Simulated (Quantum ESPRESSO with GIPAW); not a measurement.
# Working through the 19F shielding tensor of K3YF6

A GIPAW calculation (PBEsol, plane-wave PAW, Quantum ESPRESSO with GIPAW in a patched development version; no macroscopic shape term) gives this shielding tensor, in ppm and Cartesian axes, for one F site of K3YF6 (atom 17; bound to YK3; site symmetry 1):

```
    148.54       -6.82      -56.97
     -8.00      124.08      -33.67
    -57.44      -35.23      304.17
```

The cell is the P2_1/c form of a database entry, atoms relaxed, static and at 0 K.

Shifts follow from reference lines fitted to measured solids with this functional and these files. 19F: δ = (92.8 − σ) / 1.248, zero at CFCl3, fitted to 11 measured values, from BaF2, BaLiF3, CdF2, InF3, KF, LiF, MgF2, NaF and YF3 and others, with a scatter of 7.9 ppm r.m.s. (this compound left out) (CaF2 and ScF3 fall off this line, as semilocal functionals put their cations' empty d or f shells too low, and are left out), on σ without the shape term. Kinds of site that fitted badly were split off after the misses were seen, so the scatter is that of the points kept.

**Task.** Find the isotropic shielding, the principal values, span and skew, and the reduced anisotropy and asymmetry, and turn them into shifts.

1. The isotropic value is a third of the trace: (148.54 + 124.08 + 304.17) / 3 = 192.3 ppm.

2. Line positions depend to first order on the symmetric part alone, (σ + σᵀ)/2. The antisymmetric part, at most 0.8 ppm here, drops out. Less the isotropic value, the symmetric part is

```
    -43.72       -7.41      -57.20
     -7.41      -68.18      -34.45
    -57.20      -34.45      111.91
```

3. For this traceless matrix D, let p = tr(D²)/6 = 4685 and q = det(D)/2 = 286640. With φ = arccos(q / p^(3/2)) / 3 = 8.88°, the eigenvalues are 2√p cos(φ + 120°·m): 135.3, -49.3 and -85.9. So σ11 = 106.3, σ22 = 142.9 and σ33 = 327.5 ppm.

4. Span Ω = σ33 − σ11 = 221.2 ppm. Skew κ = 3(σ_iso − σ22)/Ω = 0.67.

5. In the Haeberlen order, zz is the value farthest from σ_iso (327.5), yy the nearest (142.9). The reduced anisotropy is σ_zz − σ_iso = 135.3 ppm and η = (σ_yy − σ_xx)/(σ_zz − σ_iso) = 0.27.

6. On the shift scale δ = (92.8 − σ) / 1.248: δ_iso = -79.7 ppm, δ11 = -10.8, δ22 = -40.2, δ33 = -188.1 ppm. From the shielding alone, a static powder pattern of a rigid site has its edges at δ11 and δ33 and its peak at δ22; dipolar couplings among these abundant spins would blur it. The line's scatter, 7.9 ppm, is the least error to expect on δ_iso. The slope was fitted to isotropic values, so its use on principal values is an assumption.

Wall times in the study that this comes from, which may hold more runs than are used here (PBEsol, K3YF6, 20 atoms, k-mesh 3×2×2, cutoff 55 Ry), all on 4 MPI ranks of Arm Neoverse V1, shared host:

| program | run | wall time |
| --- | --- | --- |
| Quantum ESPRESSO's pw.x | SCF | 2.7 min |
| Quantum ESPRESSO's gipaw.x | NMR shieldings | 34 min |

Each time is that of one step. Some steps read the files of earlier runs, which need not all be listed here.

[Banner, clock, file and message-heading lines were taken out of the pw.x and gipaw.x logs.]

[Logs are printed without paths, hosts, clocks, repeated set-up lines and the standing remarks that a program may print on its own settings, such as how far it seeks lower states.]

[Hosts, paths, dates, database ids (printed as entryN), source tags and the programs' standing remarks are cut or masked in the printed files.]

[This study's Quantum ESPRESSO runs used a patched development version (8.0dev).]
